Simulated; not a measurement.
# The self-interstitial Ga_i (6-fold void) in GaN (P6_3mc) at charge +1, part 2 of 2

Wanted: the geometry of Ga_i (6-fold void) at charge +1 in GaN (P6_3mc), and the states that it brings. We take a cell of 72 host atoms with 1 Ga put in.

Plane-wave PAW DFT, r2SCAN and HSE06; relaxation and single points of a defect supercell at fixed charge in a uniform background.

So far. Step 3 (Single point): Under r2SCAN at the first k-point of a 2×2×2 shifted mesh, the highest filled state is spread over 9 of 73 atoms, and the lowest empty one, 2.20 eV above it, is spread over 42 of 73 atoms.

## 4. Relaxation, HSE06

Level of this step: plane-wave PAW DFT, HSE06; relaxation of all atoms of a supercell at fixed charge in a uniform background.

A change of functional changes the forces, most of all where a carrier localises, so the structure is relaxed again under HSE06.

The sampling is now one point at (¼, ¼, ¼).

qp1.hrelax/input.yaml

```yaml
crystal:
  checkpoint: "../qp1.relax.run"
  host: checkpoint
total_charge: 1
basis:
  ecutwfc: 420
  xc_grid: 2
hamiltonian:
  xc: hse06
kpoints:
  mp_grid: { grid: [1, 1, 1], shift: [0.25, 0.25, 0.25] }
scf:
  occupations: { method: fixed }
  max_iter: 60
output:
  forces: true
  charged_corrections:
    epsilon: [5.84, 5.84, 6.02]
    static_epsilon: [10.1, 10.1, 11.18]
    defect_position: [0.72109, 0.775513, 0.34375]
relax:
  f_tol: 0.03
  max_steps: 40
  escape_saddle: false
checkpoint:
  write: "../qp1.hrelax.run"
  compress: false
  write_wavefunctions: true
  write_every: 100000
```

On the command line:

```console
$ dft run input.yaml --threads 32 --pin off --max-ram 84787MiB --backend cuda --events-out ev --progress --plain --runs-dir out --max-vram 78GiB
```

Numbers of over 12 decimals in the logs are rounded to 6 here.

The program printed:

```text
[...]
Warning: kpoints.mp_grid.shift: disabling space-group detection — at a shift other than 0 and half a step a hybrid functional's run that is held to the crystal's symmetry can end above its lowest state, and by default nothing tells of it, so the full k-mesh [...]
[...]
exact exchange: scf.exx.singularity resolves to wigner_seitz, which cuts the screened interaction at the faces of the exchange supercell's Wigner-Seitz cell, so that each pair interacts once, at the shortest of its separations (the periodic images that this [...]
[...]
davidson cushion auto → on  (no smearing: the cushion is to keep the highest requested band from converging to the state above it; pin scf.eigensolver.cushion to override)
[...]
Crystal: 73 atoms, lattice volume = 818.710 Å³
Basis set: ecut = 420 eV, 15995 PW (Γ), exchange–correlation on 128×128×144 points (8 copies of the dense FFT grid, shifted against one another)
[...]
Free energy (F): -153852.050014 eV
[...]
Internal energy: -153852.050014 eV  (E = F + TS)
E sigma→0 (E₀):  -153852.050014 eV
Fermi energy:    10.954298 eV
[...]
--- Forces (eV/Å), atoms counted from 1 ---
  atom   1  Ga     0.00084333    -0.00306453    -0.00323596
  atom   2  Ga     0.00149830    -0.00065526    -0.00398140
  [... 4 atoms left out ...]
  [... 67 more lines of this table ...]
  max |Σ_I F_I| component: 5.18e-3 eV/Å
[...]
--- Band table (eV) ---
[...]
guard bands above this table: 37 of the run's 403 bands. The solve was not asked for them (output.publish_guard_bands: true or output.eigenvalues: true publishes all)
--- Relaxed structure (3 steps of the walk, 3 accepted, 0 SCFs on fresh bases) ---
  F+E_penalty+E_count = -153852.05001417 eV   max|allowed force component| = 2.168e-2 eV/Å
  atoms:
    - { symbol: Ga, position: [0.217062, 0.108312, 0.248548] }
    - { symbol: Ga, position: [0.113487, 0.225161, 0.498879] }
    [... 4 atoms left out ...]
  [... 67 more lines of this table ...]
```

The job ended after 18 s (1 × NVIDIA GB200 with 32 threads of Arm Neoverse V2, shared host; peak memory 2.5 GiB; 73 s of CPU time).

Relaxation path:

```tsv
step	energy less that of the first step (eV)	largest force component (eV/Å)
1	0.0000	0.1954
2	-0.0029	0.0594
3	-0.0038	0.0217
```

The largest force component ends at 0.0217 eV/Å, within the tolerance of 0.03 eV/Å. The energy fell by 0.00 eV.

Neighbours of Ga73 at the end:

```tsv
atom	distance (Å)
N67	1.895
N43	2.119
N35	2.126
Ga65	2.261
Ga58	2.435
Ga66	2.437
Ga41	2.582
Ga33	2.584
```

## 5. Single point on the relaxed structure

This run also reports how far each state near the gap is spread.

qp1.hyb/input.yaml

```yaml
crystal:
  checkpoint: "../qp1.hrelax.run"
  host: checkpoint
total_charge: 1
basis:
  ecutwfc: 420
  xc_grid: 2
hamiltonian:
  xc: hse06
kpoints:
  mp_grid: { grid: [1, 1, 1], shift: [0.25, 0.25, 0.25] }
scf:
  occupations: { method: fixed }
  max_iter: 60
output:
  forces: true
  charged_corrections:
    epsilon: [5.84, 5.84, 6.02]
    static_epsilon: [10.1, 10.1, 11.18]
    defect_position: [0.72109, 0.775513, 0.34375]
  eigenvalues: true
  eigenstates: { localisation: true }
checkpoint:
  read: "../qp1.hrelax.run"
  write: "../qp1.hyb.run"
  compress: false
  write_wavefunctions: false
  write_every: 100000
```

The program printed:

```text
[...]
GPU FFT provider: cuFFT
GPU libraries: cuBLAS 13.8.1, cuFFT 12.4.0, cuSOLVER 12.3.2
[...]
Crystal: 73 atoms, lattice volume = 818.710 Å³
Basis set: ecut = 420 eV, 15995 PW (Γ), exchange–correlation on 128×128×144 points (8 copies of the dense FFT grid, shifted against one another)
Bands: 403, of which v1, the nominal top of the filled ones, is band 330 counted from 1 (329 counted from 0)
Symmetry: 1 space group operations
k-points: 1
[...]
Stability of the state it starts from, as read at its close in the unpolarized treatment: not read, because the functional holds exact exchange (a hybrid, or Hartree-Fock), whose exchange loop this test does not read (fock_operator)
[...]
GPU buffer pool allocated for 294912 grid points (all kernels)
GPU transforms: local potential and band sums: pruned to the plane-wave sphere, on 64×64×72
[...]
Exchange kernel: α = 0.2500, screened, ω = 0.2079 Å⁻¹, Wigner–Seitz truncation, v(0) = 874.3708 eV·Å³, q-mesh 1×1×1, nearest image of the exchange supercell L = 9.55 Å, pair-density grid 45×45×50, without the augmentation charges, whose exchange is taken in [...]
Frozen-core exchange: fock
[...]
SCF iter   2: F=-153852.050014 eV  HF=-153852.050014 eV  |Δ(HF+E_count)|=   3.09e-9  Δρ=5.48e-7  dr2=4.64e-9 sched 1.00e-12)  Hψ=963
SCF 1 converged in 2 iterations: F = -153852.050014 eV  dr2 = 4.64e-9
  Residual-converged pass: ⟨swp⟩=2.0  Hψ=814  notcnv=0  max |occ|·‖R‖ = 3.7e-6 eV (tolerance 6.7e-6 eV)  dr2=4.73e-9  dr2_onsite=3.72e-10  max |Δocc| = 0.0e0
[...]
hybrid outer 1: dexx = +1.894e-9 eV, tail = 1.00e-8 eV
[...]
SCF 2 converged in 3 iterations: F = -153852.050014 eV  dr2 = 1.15e-10
[...]
Free energy (F): -153852.050014 eV
[...]
Internal energy: -153852.050014 eV  (E = F + TS)
E sigma→0 (E₀):  -153852.050014 eV
Fermi energy:    10.954294 eV
[...]
--- Forces (eV/Å), atoms counted from 1 ---
  atom   1  Ga     0.00050961    -0.00364518    -0.00356174
  atom   2  Ga     0.00157846    -0.00045606    -0.00419366
  [... 4 atoms left out ...]
  [... 67 more lines of this table ...]
  max |Σ_I F_I| component: 3.21e-5 eV/Å
[...]
--- Band table (eV) ---
[...]
```

The job ended after 6.6 s (1 × NVIDIA GB200 with 32 threads; peak memory 2.7 GiB).

Under HSE06 at one point at (¼, ¼, ¼), the highest filled state is spread over 9 of 73 atoms, and the lowest empty one, 2.84 eV above it, is spread over 43 of 73 atoms.

## 6. Results

```yaml
charge: +1
total_moment: none, the run has no spin polarisation
energy_gained_in_the_first_finished_relaxation_of_this_state_as_set_up: 10.25 eV, from the start as set up
largest_displacement_from_the_places_given_at_the_start_hse06: 0.85 Å, counted against the far atoms
neighbours_of_ga73_hse06: N 1.89, N 2.12, N 2.13, Ga 2.26, Ga 2.44, Ga 2.44 Å
highest_filled_state_at_the_first_k_point_r2scan_2x2x2_shifted_mesh: spread over 9 of 73 atoms
lowest_empty_state_at_the_first_k_point_r2scan_2x2x2_shifted_mesh: 2.20 eV above it, spread over 42 of 73 atoms
highest_filled_state_at_the_first_k_point_hse06_one_point_at: spread over 9 of 73 atoms
lowest_empty_state_at_the_first_k_point_hse06_one_point_at: 2.84 eV above it, spread over 43 of 73 atoms
```

**Reading.** At charge +1 the cell relaxes by 10.25 eV from its start (a figure that depends in part on that start) in its first finished relaxation; after the last one (HSE06) atoms stand up to 0.85 Å from the places given at the start; at the first k-point (r2SCAN, 2×2×2 shifted mesh) the highest filled state is spread over 9 of 73 atoms and the lowest empty one lies 2.20 eV above it. The energy fell by 10.253 eV from the randomly displaced start; against the sites as typed, Ga73 ends farthest off, by 0.83 Å, once the mean shift is taken out. Ga73 ends 0.83 Å from where it was put, so the defect's name tells the start alone. Under HSE06, from the first step to the last the energy fell by 0.004 eV, and the largest move was 0.009 Å (N35). Keep in mind (HSE06 results): one k-point off the zone centre stands for the whole zone.

[Logs are printed without paths, hosts, clocks, repeated set-up lines and the standing remarks that a program may print on its own settings, such as how far it seeks lower states.]

[Hosts, paths, dates, database ids (printed as entryN), source tags and the programs' standing remarks are cut or masked in the printed files.]

[A defect's name tells the site on which it was built; relaxed atoms can leave that site.]

[For some hosts the program warned that the k-mesh of the response run may be too coarse for force constants and the static dielectric constant; such warnings are not shown here.]
